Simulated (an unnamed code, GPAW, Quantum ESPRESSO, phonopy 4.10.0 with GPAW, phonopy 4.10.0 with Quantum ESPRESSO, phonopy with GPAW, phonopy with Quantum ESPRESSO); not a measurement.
## Li2O (Fm-3m): converging finite-displacement phonons

Aim: how the phonons of Li2O (Fm-3m) from displaced cells move with one setting.

Method: DFT PBE, scalar-relativistic, plane waves, JTH PAW pseudopotentials (first level), in Quantum ESPRESSO 7.5.

## (1) Starting point

It takes space group Fm-3m (No. 225, cubic). Conventional cell: a = 4.610 Å, b = 4.610 Å, c = 4.610 Å, α = 90.00°, β = 90.00°, γ = 90.00°. Li has 4 O at 2.00 Å nearest. Nearest to O lie 8 Li at 2.00 Å. Farther neighbours and most contacts between anions are not listed.

## (2) A probe with smearing

A cheap run with smearing and empty bands tells whether the crystal has a gap, which sets the smearing width and the k meshes later on.

This step: DFT PBE, scalar-relativistic, plane waves, PAW; PAW set soft_1 (unnamed code).

input.yaml reads:

```yaml
crystal:
  lattice:
    - [-2.305, 0.0, 2.305]
    - [0.0, 2.305, 2.305]
    - [-2.305, 2.305, 0.0]
  atoms:
    - { symbol: Li, position: [0.75, 0.75, 0.75] }
    - { symbol: Li, position: [0.25, 0.25, 0.25] }
    - { symbol: O, position: [0.0, 0.0, 0.0] }
kpoints:
  mp_grid: { grid: [6, 6, 6] }
hamiltonian:
  xc: pbe
  pseudopotentials: { kind: paw, paw: { folder: soft_1 } }
scf:
  occupations: { method: gaussian, width: 0.1 }
output:
  forces: true
  stress: true
  eigenvalues: true
```

Run with:

```
> dft run input.yaml --threads 2 --pin off --max-ram 5120MiB --backend cpu --events-out ev --progress --plain --runs-dir out
```

Numbers of over 12 decimals in the logs are rounded to 6 here.

The log of the run:

```text
Engine: dft, aarch64-unknown-linux-gnu
Pseudopotentials: kind: paw
Pseudopotential: Li, paw, valence charge 3, recommended cutoff 420 eV (normal), soft_1/Li.paw
Pseudopotential: O, paw, valence charge 6, recommended cutoff 420 eV (normal), soft_1/O.paw
Functional definition: PBE
  parameter kappa = 0.804
  parameter beta = 0.066725
  exchange = pbe_x(kappa = kappa, mu = beta*pi^2/3)
  correlation = pbe_c(beta = beta)
Crystal: 3 atoms, lattice volume = 24.493 Å³
Basis set: ecut = 420 eV, 531 PW (Γ), exchange–correlation on 48×48×48 points (8 copies of the dense FFT grid, shifted against one another)
Bands: 10, of which v1, the nominal top of the filled ones, is band 6 counted from 1 (5 counted from 0)
Symmetry: 48 space group operations
Space group: Fm-3m (ITA 225), of the structure as read, at distance tolerance 2.9e-5 Å
k-points: 16 of 216
Non-local potential: Li, projectors of the file, l = 0: 3, l = 1: 2, l = 2: 1
[...]
Σ components = -979.867682   (vs F -979.867682, Δ=0.00e0)
--- Forces (eV/Å), atoms counted from 1 ---
  atom   1  Li     0.00000000     0.00000000     0.00000000
  atom   2  Li    -0.00000000     0.00000000     0.00000000
  atom   3  O      0.00000000     0.00000000    -0.00000000
  max |Σ_I F_I| component: 4.63e-17 eV/Å
--- Stress (GPa, compression-positive) ---
        0.791052       0.000000       0.000000
        0.000000       0.791052       0.000000
       -0.000000       0.000000       0.791052
  P = ⅓ Tr σ = 0.7911 GPa (7.911 kbar)
--- Band table (eV; the first three rows and the last of 16) ---
  k-point 0: bands = ["-40.0226", "-39.6863", "-12.5261", "2.9250", "2.9250", "2.9250", "8.2374", "14.9064", "14.9064", "14.9064"]
  k-point 1: bands = ["-39.9966", "-39.7057", "-12.4743", "2.0838", "2.8032", "2.8032", "8.9407", "14.9041", "15.2427", "15.2427"]
  k-point 2: bands = ["-39.9284", "-39.7607", "-12.3624", "0.7278", "2.5794", "2.5794", "10.5067", "14.2232", "15.2922", "15.2922"]
  k-point 15: bands = ["-39.8636", "-39.8087", "-12.2465", "1.1937", "1.3759", "1.4827", "9.3918", "14.3162", "16.8090", "17.4088"]
[key lines of the parts left out:]
SCF converged after 6 iterations
Free energy (F): -979.867682 eV
Fermi energy:    5.427528 eV
```

It took 0.91 s on 2 threads of Arm Neoverse V1, shared host; peak memory 0.24 GiB.

Worked out from the results:

```yaml
pressure: 0.7911 GPa
gap_on_the_k_mesh: 5.005 eV
volume_per_atom: 8.164 Å³
```

A gap of 5.0 eV opens on this mesh, so the crystal is taken as an insulator; the start stands at 0.79 GPa.

## (3) Relaxing the cell, Quantum ESPRESSO PBE

A level has its own equilibrium cell, which is sought here; levels that aren't relaxed below take the first one's cell. Plane waves with JTH PAW potentials: the basis doesn't move with the atoms and converges with the cutoff.

This step: DFT PBE, scalar-relativistic, plane waves, JTH PAW pseudopotentials (Quantum ESPRESSO 7.5).

relax.py reads:

```python
import os
import numpy as np
from ase.io import read, write
from ase.calculators.espresso import Espresso, EspressoProfile
from ase.constraints import FixSymmetry
from ase.optimize import BFGS
from ase.filters import FrechetCellFilter

def calculator(label):
    return Espresso(profile=EspressoProfile(command='mpirun -n 2 pw.x -nk 2', pseudo_dir=os.path.abspath('pseudo')), directory=label,
                    pseudopotentials={'Li': 'Li.upf', 'O': 'O.upf'}, kpts=(8, 8, 8),
                    input_data=dict(ecutwfc=68.0, ecutrho=340.0, occupations='smearing', smearing='gaussian', degauss=0.002, conv_thr=1e-10,
                                    mixing_beta=0.7, electron_maxstep=200, tprnfor=True, tstress=True))

atoms = read('POSCAR')
atoms.set_constraint(FixSymmetry(atoms, symprec=1e-3))
atoms.calc = calculator('relax')
opt = BFGS(FrechetCellFilter(atoms), trajectory='relax.traj')
if not opt.run(fmax=0.002, steps=80):
    raise RuntimeError('relaxation not converged')
print('cell', atoms.cell.cellpar().round(4), 'volume per atom', round(atoms.get_volume() / len(atoms), 4))
```

POSCAR reads:

```
Li O 
 1.0000000000000000
    -2.3050000000000002    0.0000000000000000    2.3050000000000002
     0.0000000000000000    2.3050000000000002    2.3050000000000002
    -2.3050000000000002    2.3050000000000002    0.0000000000000000
 Li  O  
   2   1
Direct
  0.7500000000000000  0.7500000000000000  0.7500000000000000
  0.2500000000000000  0.2500000000000000  0.2500000000000000
 -0.0000000000000000  0.0000000000000000 -0.0000000000000000
```

Run with:

```
> python relax.py
```

The log of the run:

```text
[clock times left out]
Step          Energy          fmax
BFGS:    0     -979.831199        0.071326
BFGS:    1     -979.831431        0.066934
BFGS:    2     -979.833376        0.001425
cell [ 3.2778  3.2778  3.2778 60.     60.     60.    ] volume per atom 8.3006
```

Relaxation path:

| step | energy less that of the first step (eV) | volume (Å³) |
| --- | --- | --- |
| 1 | 0.0000 | 24.49 |
| 2 | -0.0002 | 24.52 |
| 3 | -0.0022 | 24.90 |

| conventional cell, symmetrised | before | after | change |
| --- | --- | --- | --- |
| a (Å) | 4.610 | 4.635 | +0.6 % |
| b (Å) | 4.610 | 4.635 | +0.6 % |
| c (Å) | 4.610 | 4.635 | +0.6 % |
| volume (Å³/atom) | 8.16 | 8.30 | +1.7 % |

Final coordinates:

```
CELL_PARAMETERS angstrom
-2.31775 0.00000 2.31775
0.00000 2.31775 2.31775
-2.31775 2.31775 0.00000
ATOMIC_POSITIONS crystal
Li 0.75000 0.75000 0.75000
Li 0.25000 0.25000 0.25000
O 0.00000 0.00000 0.00000
```

Numbers from this step:

```
volume per atom : 8.301 Å³
```

The cutoff is raised for this step, since the stress converges more slowly than the forces and a low one would shrink the cell.

## (4) Displaced cells, Quantum ESPRESSO PBE (own cell)

At the zone centre all cells move alike, so single atoms of the unit cell are moved, by 0.02 Å along the few directions that symmetry leaves unlike. A plane-wave run of another program serves as the yardstick of the series.

forces.py reads:

```python
import os
import numpy as np
from ase.io import read, write
from ase.calculators.espresso import Espresso, EspressoProfile
from glob import glob

def calculator(label):
    return Espresso(profile=EspressoProfile(command='mpirun -n 2 pw.x -nk 2', pseudo_dir=os.path.abspath('pseudo')), directory=label,
                    pseudopotentials={'Li': 'Li.upf', 'O': 'O.upf'}, kpts=(8, 8, 8),
                    input_data=dict(ecutwfc=50.0, ecutrho=250.0, occupations='smearing', smearing='gaussian', degauss=0.002, conv_thr=1e-10,
                                    mixing_beta=0.7, electron_maxstep=200, tprnfor=True, tstress=False))

forces = []
for name in sorted(glob('POSCAR-*')):
    atoms = read(name, format='vasp')
    atoms.calc = calculator(name.replace('POSCAR', 'disp'))
    forces.append(atoms.get_forces())
    print(name, 'energy', round(atoms.get_potential_energy(), 6), 'eV  largest force', round(float(abs(forces[-1]).max()), 5), 'eV/A', flush=True)
np.save('forces.npy', np.array(forces))
```

POSCAR reads:

```
Li O 
 1.0000000000000000
    -2.3177490999999999    0.0000000000000000    2.3177490999999999
     0.0000000000000000    2.3177490999999999    2.3177490999999999
    -2.3177490999999999    2.3177490999999999    0.0000000000000000
 Li  O  
   2   1
Direct
  0.7500000000000000  0.7500000000000000  0.7500000000000000
  0.2500000000000000  0.2500000000000000  0.2500000000000000
 -0.0000000000000000  0.0000000000000000 -0.0000000000000000
```

displace.py reads:

```python
import phonopy
from phonopy.interface.calculator import read_crystal_structure, write_supercells_with_displacements

cell, info = read_crystal_structure('POSCAR', interface_mode='vasp')
ph = phonopy.Phonopy(cell, supercell_matrix=[1, 1, 1], primitive_matrix='P')
ph.generate_displacements(distance=0.02)
write_supercells_with_displacements('vasp', ph.supercell, ph.supercells_with_displacements)
ph.save('phonopy_disp.yaml')
print(len(ph.supercells_with_displacements), 'displaced supercells of', len(ph.supercell), 'atoms')
```

Run with:

```
> python displace.py
> python forces.py
```

The log of the run:

```text
POSCAR-001 energy -979.802421 eV  largest force 0.06712 eV/A
POSCAR-002 energy -979.802356 eV  largest force 0.07174 eV/A
```

The largest force components lie between 0.067 and 0.072 eV/Å. The forces are taken at 50 Ry, well under the cutoff of the relaxation, so they carry a larger basis error.

## (5) From forces to phonons, Quantum ESPRESSO PBE (own cell)

Forces over shifts give the constants, symmetry fills in the rest, and the drift of the forces is removed so that the acoustic modes vanish at Γ.

phonons.py reads:

```python
import numpy as np
import phonopy

ph = phonopy.load('phonopy_disp.yaml', produce_fc=False, is_nac=False)
f = np.load('forces.npy')
ph.forces = f - f.mean(axis=1, keepdims=True)
ph.produce_force_constants()
ph.symmetrize_force_constants()
ph.run_qpoints([[0, 0, 0]])
print('THz', np.round(ph.qpoints.frequencies[0], 3))
ph.set_irreps([0, 0, 0], degeneracy_tolerance=0.05)
ph.show_irreps()
```

Run with:

```
> python phonons.py
```

The log of the run:

```text
THz [-0.     0.     0.    12.914 12.914 12.914 15.652 15.652 15.652]

-------------------------------
  Irreducible representations
-------------------------------
q-point: [0. 0. 0.]
Point group: m-3m
Point group at q-point: m-3m

Original rotation matrices:

     1         2         3         4         5         6
 --------  --------  --------  --------  --------  --------
  1  0  0  -1  0  0   1  1  1  -1 -1 -1   0  1  0   0 -1  0
  0  1  0   0 -1  0   0  0 -1   0  0  1   1  0  0  -1  0  0
  0  0  1   0  0 -1  -1  0  0   1  0  0  -1 -1 -1   1  1  1

     7         8         9        10        11        12
 --------  --------  --------  --------  --------  --------
  0  0 -1   0  0  1   0  0  1   0  0 -1  -1  0  0   1  0  0
  1  1  1  -1 -1 -1  -1 -1 -1   1  1  1   0 -1  0   0  1  0
  0 -1  0   0  1  0   1  0  0  -1  0  0   1  1  1  -1 -1 -1

    13        14        15        16        17        18
 --------  --------  --------  --------  --------  --------
 -1 -1 -1   1  1  1   0 -1  0   0  1  0   0  0  1   0  0 -1
  0  0  1   0  0 -1  -1  0  0   1  0  0   0  1  0   0 -1  0
  0  1  0   0 -1  0   0  0 -1   0  0  1  -1 -1 -1   1  1  1

    19        20        21        22        23        24
 --------  --------  --------  --------  --------  --------
 -1  0  0   1  0  0  -1 -1 -1   1  1  1   0 -1  0   0  1  0
  0  0 -1   0  0  1   1  0  0  -1  0  0   1  1  1  -1 -1 -1
  0 -1  0   0  1  0   0  0  1   0  0 -1  -1  0  0   1  0  0

    25        26        27        28        29        30
 --------  --------  --------  --------  --------  --------
  1  0  0  -1  0  0   1  1  1  -1 -1 -1   0  1  0   0 -1  0
 -1 -1 -1   1  1  1   0 -1  0   0  1  0   0  0  1   0  0 -1
  0  1  0   0 -1  0   0  0 -1   0  0  1   1  0  0  -1  0  0

    31        32        33        34        35        36
 --------  --------  --------  --------  --------  --------
  0  0 -1   0  0  1  -1 -1 -1   1  1  1   0 -1  0   0  1  0
[...]
37        38        39        40        41        42
 --------  --------  --------  --------  --------  --------
[...]
43        44        45        46        47        48
 --------  --------  --------  --------  --------  --------
[...]
Transformation matrix:

-0.500  0.000 -0.500
 0.000  0.500  0.500
 0.500  0.500  0.000

Rotation matrices after transformation matrix:

     E         i        C4        S4       C4^2       sgh
 --------  --------  --------  --------  --------  --------
[...]
C4        S4       C4^2       sgh       C2        sgd
 --------  --------  --------  --------  --------  --------
[...]
C4^2       sgh       C2        sgd       C3        S6
 --------  --------  --------  --------  --------  --------
[...]
C2        sgd       C3        S6        C4        S4
 --------  --------  --------  --------  --------  --------
[...]
C3        S6        C2        sgd       C3        S6
 --------  --------  --------  --------  --------  --------
[...]
C4        S4        C3        S6        C4        S4
 --------  --------  --------  --------  --------  --------
[...]
0  1  0   0 -1  0   0  0  1   0  0 -1   0  0  1   0  0 -1
  1  0  0  -1  0  0   1  0  0  -1  0  0   0 -1  0   0  1  0

    C3        S6        C2        sgd       C3        S6
 --------  --------  --------  --------  --------  --------
  0 -1  0   0  1  0  -1  0  0   1  0  0   0 -1  0   0  1  0
  0  0  1   0  0 -1   0  0  1   0  0 -1   0  0 -1   0  0  1
 -1  0  0   1  0  0   0  1  0   0 -1  0   1  0  0  -1  0  0

    C2        sgd       C3        S6        C4        S4
 --------  --------  --------  --------  --------  --------
 -1  0  0   1  0  0   0  1  0   0 -1  0   1  0  0  -1  0  0
  0  0 -1   0  0  1   0  0 -1   0  0  1   0  0 -1   0  0  1
  0 -1  0   0  1  0  -1  0  0   1  0  0   0  1  0   0 -1  0

Character table:

  1 (  -0.000): T1u
    ( 3,   0.0) ( 3, 180.0) ( 1,   0.0) ( 1, 180.0) ( 1, 180.0) ( 1,   0.0)
    ( 1,   0.0) ( 1, 180.0) ( 1, 180.0) ( 1,   0.0) ( 1, 180.0) ( 1,   0.0)
    ( 1, 180.0) ( 1,   0.0) ( 1, 180.0) ( 1,   0.0) ( 0,   0.0) ( 0,   0.0)
    ( 1, 180.0) ( 1,   0.0) ( 0,   0.0) ( 0,   0.0) ( 1,   0.0) ( 1, 180.0)
    ( 0,   0.0) ( 0,   0.0) ( 1, 180.0) ( 1,   0.0) ( 0,   0.0) ( 0,   0.0)
    ( 1,   0.0) ( 1, 180.0) ( 0,   0.0) ( 0,   0.0) ( 1,   0.0) ( 1, 180.0)
    ( 0,   0.0) ( 0,   0.0) ( 1, 180.0) ( 1,   0.0) ( 0,   0.0) ( 0,   0.0)
    ( 1, 180.0) ( 1,   0.0) ( 0,   0.0) ( 0,   0.0) ( 1,   0.0) ( 1, 180.0)

  4 (  12.914): T1u
    ( 3,   0.0) ( 3, 180.0) ( 1,   0.0) ( 1, 180.0) ( 1, 180.0) ( 1,   0.0)
    ( 1,   0.0) ( 1, 180.0) ( 1, 180.0) ( 1,   0.0) ( 1, 180.0) ( 1,   0.0)
    ( 1, 180.0) ( 1,   0.0) ( 1, 180.0) ( 1,   0.0) ( 0,   0.0) ( 0,   0.0)
    ( 1, 180.0) ( 1,   0.0) ( 0,   0.0) ( 0,   0.0) ( 1,   0.0) ( 1, 180.0)
    ( 0,   0.0) ( 0,   0.0) ( 1, 180.0) ( 1,   0.0) ( 0,   0.0) ( 0,   0.0)
    ( 1,   0.0) ( 1, 180.0) ( 0,   0.0) ( 0,   0.0) ( 1,   0.0) ( 1, 180.0)
    ( 0,   0.0) ( 0,   0.0) ( 1, 180.0) ( 1,   0.0) ( 0,   0.0) ( 0,   0.0)
    ( 1, 180.0) ( 1,   0.0) ( 0,   0.0) ( 0,   0.0) ( 1,   0.0) ( 1, 180.0)

  7 (  15.652): T2g
    ( 3,   0.0) ( 3,   0.0) ( 1, 180.0) ( 1, 180.0) ( 1, 180.0) ( 1, 180.0)
    ( 1, 180.0) ( 1, 180.0) ( 1, 180.0) ( 1, 180.0) ( 1,   0.0) ( 1,   0.0)
    ( 1, 180.0) ( 1, 180.0) ( 1,   0.0) ( 1,   0.0) ( 0,   0.0) ( 0,   0.0)
    ( 1,   0.0) ( 1,   0.0) ( 0,   0.0) ( 0,   0.0) ( 1, 180.0) ( 1, 180.0)
    ( 0,   0.0) ( 0,   0.0) ( 1,   0.0) ( 1,   0.0) ( 0,   0.0) ( 0,   0.0)
    ( 1, 180.0) ( 1, 180.0) ( 0,   0.0) ( 0,   0.0) ( 1, 180.0) ( 1, 180.0)
    ( 0,   0.0) ( 0,   0.0) ( 1,   0.0) ( 1,   0.0) ( 0,   0.0) ( 0,   0.0)
    ( 1,   0.0) ( 1,   0.0) ( 0,   0.0) ( 0,   0.0) ( 1, 180.0) ( 1, 180.0)
```

Numbers from this step:

* highest optical zone-centre mode (no LO-TO term): 522.1 cm⁻¹
* lowest optical zone-centre mode: 430.8 cm⁻¹

No LO-TO term; unit eigenvectors of the mass-weighted matrix. The modes at Γ (shares of kinetic energy by element, %):

| mode | frequency (cm⁻¹) | symmetry | Li % | O % |
| --- | --- | --- | --- | --- |
| 1 | 0.0 | T1u | 46 | 54 |
| 2 | 0.0 | T1u | 46 | 54 |
| 3 | 0.0 | T1u | 46 | 54 |
| 4 | 430.8 | T1u | 54 | 46 |
| 5 | 430.8 | T1u | 54 | 46 |
| 6 | 430.8 | T1u | 54 | 46 |
| 7 | 522.1 | T2g | 100 | 0 |
| 8 | 522.1 | T2g | 100 | 0 |
| 9 | 522.1 | T2g | 100 | 0 |

Displacements in mode 4 (430.8 cm⁻¹), the largest set to 1:
```
Li1  0.00 -1.00  0.83
Li2  0.00 -1.00  0.83
O3   0.00  0.87 -0.72
```

Displacements in mode 8 (522.1 cm⁻¹), the largest set to 1:
```
Li1  0.00 -1.00  0.00
Li2  0.00  1.00  0.00
O3   0.00  0.00  0.00
```

The lowest optical mode at Γ lies at 431 cm⁻¹.

## (6) Displaced cells, basis dzp

Each added shell lets the density follow the moving atom better, at a higher cost. Atomic orbitals (dzp) on a grid make a smaller and less complete basis than plane waves.

This step: DFT PBE, scalar-relativistic, numerical atomic orbitals (dzp), GPAW PAW setups (GPAW 26.7.0).

forces.py reads:

```python
import os
import numpy as np
from ase.io import read, write
from gpaw import GPAW, FermiDirac
from glob import glob
from ase.parallel import parprint, world

def calculator(label):
    return GPAW(mode='lcao', basis='dzp', h=0.14, xc='PBE', kpts={'size': (8, 8, 8), 'gamma': True},
                occupations=FermiDirac(0.01), convergence={'density': 1e-7}, maxiter=200, txt=label + '.txt')

forces = []
for name in sorted(glob('POSCAR-*')):
    atoms = read(name, format='vasp')
    atoms.calc = calculator(name.replace('POSCAR', 'disp'))
    forces.append(atoms.get_forces())
    parprint(name, 'energy', round(atoms.get_potential_energy(), 6), 'eV  largest force', round(float(abs(forces[-1]).max()), 5), 'eV/A', flush=True)
if world.rank == 0:
    np.save('forces.npy', np.array(forces))
```

POSCAR is that of step 4.

displace.py is that of step 4.

Run with:

```
> python displace.py
> mpirun -n 2 gpaw python forces.py
```

The log of the run:

```text
POSCAR-001 energy -13.952647 eV  largest force 0.07963 eV/A
```

The run was cut off at its time limit.

The time allotted to this level ran out, so this level gives no phonons.

## (7) Displaced cells, basis sz(dzp)

Atomic orbitals (sz(dzp)) on a grid make a smaller and less complete basis than plane waves.

This step: DFT PBE, scalar-relativistic, numerical atomic orbitals (sz(dzp)), GPAW PAW setups (GPAW 26.7.0).

forces.py, as its differences from that of step 6:

```diff
@@ -8,3 +8,3 @@
 def calculator(label):
-    return GPAW(mode='lcao', basis='dzp', h=0.14, xc='PBE', kpts={'size': (8, 8, 8), 'gamma': True},
+    return GPAW(mode='lcao', basis='sz(dzp)', h=0.14, xc='PBE', kpts={'size': (8, 8, 8), 'gamma': True},
                 occupations=FermiDirac(0.01), convergence={'density': 1e-7}, maxiter=200, txt=label + '.txt')
```

POSCAR is that of step 6.

displace.py is that of step 6.

The log of the run:

```text
POSCAR-001 energy -9.819819 eV  largest force 0.095 eV/A
POSCAR-002 energy -9.822492 eV  largest force 0.06206 eV/A
```

The largest force components lie between 0.062 and 0.095 eV/Å. The forces don't sum to zero: up to 0.020 eV/Å is left over, a ripple of the grid that the frequencies inherit.

## (8) From forces to phonons, basis sz(dzp)

phonons.py is that of step 5.

Run with:

```
> python phonons.py
```

The log of the run:

```text
THz [-0.     0.     0.    13.032 13.032 13.032 19.265 19.265 19.265]

-------------------------------
  Irreducible representations
-------------------------------
q-point: [0. 0. 0.]
Point group: m-3m
Point group at q-point: m-3m

Original rotation matrices:

     1         2         3         4         5         6
 --------  --------  --------  --------  --------  --------
  1  0  0  -1  0  0   1  1  1  -1 -1 -1   0  1  0   0 -1  0
  0  1  0   0 -1  0   0  0 -1   0  0  1   1  0  0  -1  0  0
  0  0  1   0  0 -1  -1  0  0   1  0  0  -1 -1 -1   1  1  1

     7         8         9        10        11        12
 --------  --------  --------  --------  --------  --------
[...]
13        14        15        16        17        18
 --------  --------  --------  --------  --------  --------
[...]
37        38        39        40        41        42
[...]
43        44        45        46        47        48
[...]
Transformation matrix:

-0.500  0.000 -0.500
 0.000  0.500  0.500
 0.500  0.500  0.000

[...]
C4        S4       C4^2       sgh       C2        sgd
[...]
C4^2       sgh       C2        sgd       C3        S6
[...]
C2        sgd       C3        S6        C4        S4
[...]
C3        S6        C2        sgd       C3        S6
[...]
C4        S4        C3        S6        C4        S4
[...]
C3        S6        C2        sgd       C3        S6
 --------  --------  --------  --------  --------  --------
[...]
C2        sgd       C3        S6        C4        S4
 --------  --------  --------  --------  --------  --------
[...]
0  0 -1   0  0  1   0  0 -1   0  0  1   0  0 -1   0  0  1
  0 -1  0   0  1  0  -1  0  0   1  0  0   0  1  0   0 -1  0

Character table:

  1 (  -0.000): T1u
    ( 3,   0.0) ( 3, 180.0) ( 1,   0.0) ( 1, 180.0) ( 1, 180.0) ( 1,   0.0)
    ( 1,   0.0) ( 1, 180.0) ( 1, 180.0) ( 1,   0.0) ( 1, 180.0) ( 1,   0.0)
    ( 1, 180.0) ( 1,   0.0) ( 1, 180.0) ( 1,   0.0) ( 0,   0.0) ( 0,   0.0)
[...]
4 (  13.032): T1u
[...]
7 (  19.265): T2g
[...]
( 0,   0.0) ( 0,   0.0) ( 1,   0.0) ( 1,   0.0) ( 0,   0.0) ( 0,   0.0)
    ( 1,   0.0) ( 1,   0.0) ( 0,   0.0) ( 0,   0.0) ( 1, 180.0) ( 1, 180.0)
```

The highest optical mode goes from 522 cm⁻¹ in the first run to 643 cm⁻¹ in the same cell.

(Part 1 of 2 ends here.)

[Host names and launcher messages were left out of these logs when they were recorded.]

[Logs are printed without paths, hosts, clocks, repeated set-up lines and the standing remarks that a program may print on its own settings, such as how far it seeks lower states.]

[Hosts, paths, dates, database ids (printed as entryN), source tags and the programs' standing remarks are cut or masked in the printed files.]
